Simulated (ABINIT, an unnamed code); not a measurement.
Below: the vibrational modes at Γ of AgCl, space group Fm-3m.

Level of theory: DFT LDA, scalar-relativistic, plane waves, PseudoDojo norm-conserving pseudopotentials, in the unnamed code. Settings: cutoff 1061.24 eV, 8×8×8 k-mesh, fixed occupations, PAW set nc. The program's warnings: cutoff below recommended.

No LO-TO term; unit eigenvectors of the mass-weighted matrix. The modes at Γ (shares of kinetic energy by element, %):

```csv
mode,frequency (cm⁻¹),symmetry,Ag %,Cl %
1,0.0,T1u,75,25
2,0.0,T1u,75,25
3,0.0,T1u,75,25
4,130.3,T1u,25,75
5,130.3,T1u,25,75
6,130.3,T1u,25,75
```

Displacements in mode 6 (130.3 cm⁻¹), the largest set to 1:
```
Ag1  0.00  0.00 -0.33
Cl2  0.00  0.00  1.00
```

Read off the main features.

2 atoms give 6 modes, of which three are translations at zero and 3 are optical. In the optical mode the centre of mass rests, so Cl takes the share M(Ag)/(M(Cl) + M(Ag)) = 75 % of the kinetic energy. The highest mode in this list at Γ, 130.3 cm⁻¹, is mostly motion of Cl (75 % of the kinetic energy).

Run time: 2.4 min on 4 threads of Intel Xeon Platinum 8124M at 3.00GHz (Skylake/Cascade Lake), shared host (unnamed code, DFPT phonons and Raman tensors, LDA, AgCl, 2 atoms, k-mesh 8×8×8, cutoff 1061.2 eV).

[Host names and launcher messages were left out of these logs when they were recorded.]

[Logs are printed without paths, hosts, clocks, repeated set-up lines and the standing remarks that a program may print on its own settings, such as how far it seeks lower states.]

[Hosts, paths, dates, database ids (printed as entryN), source tags and the programs' standing remarks are cut or masked in the printed files.]
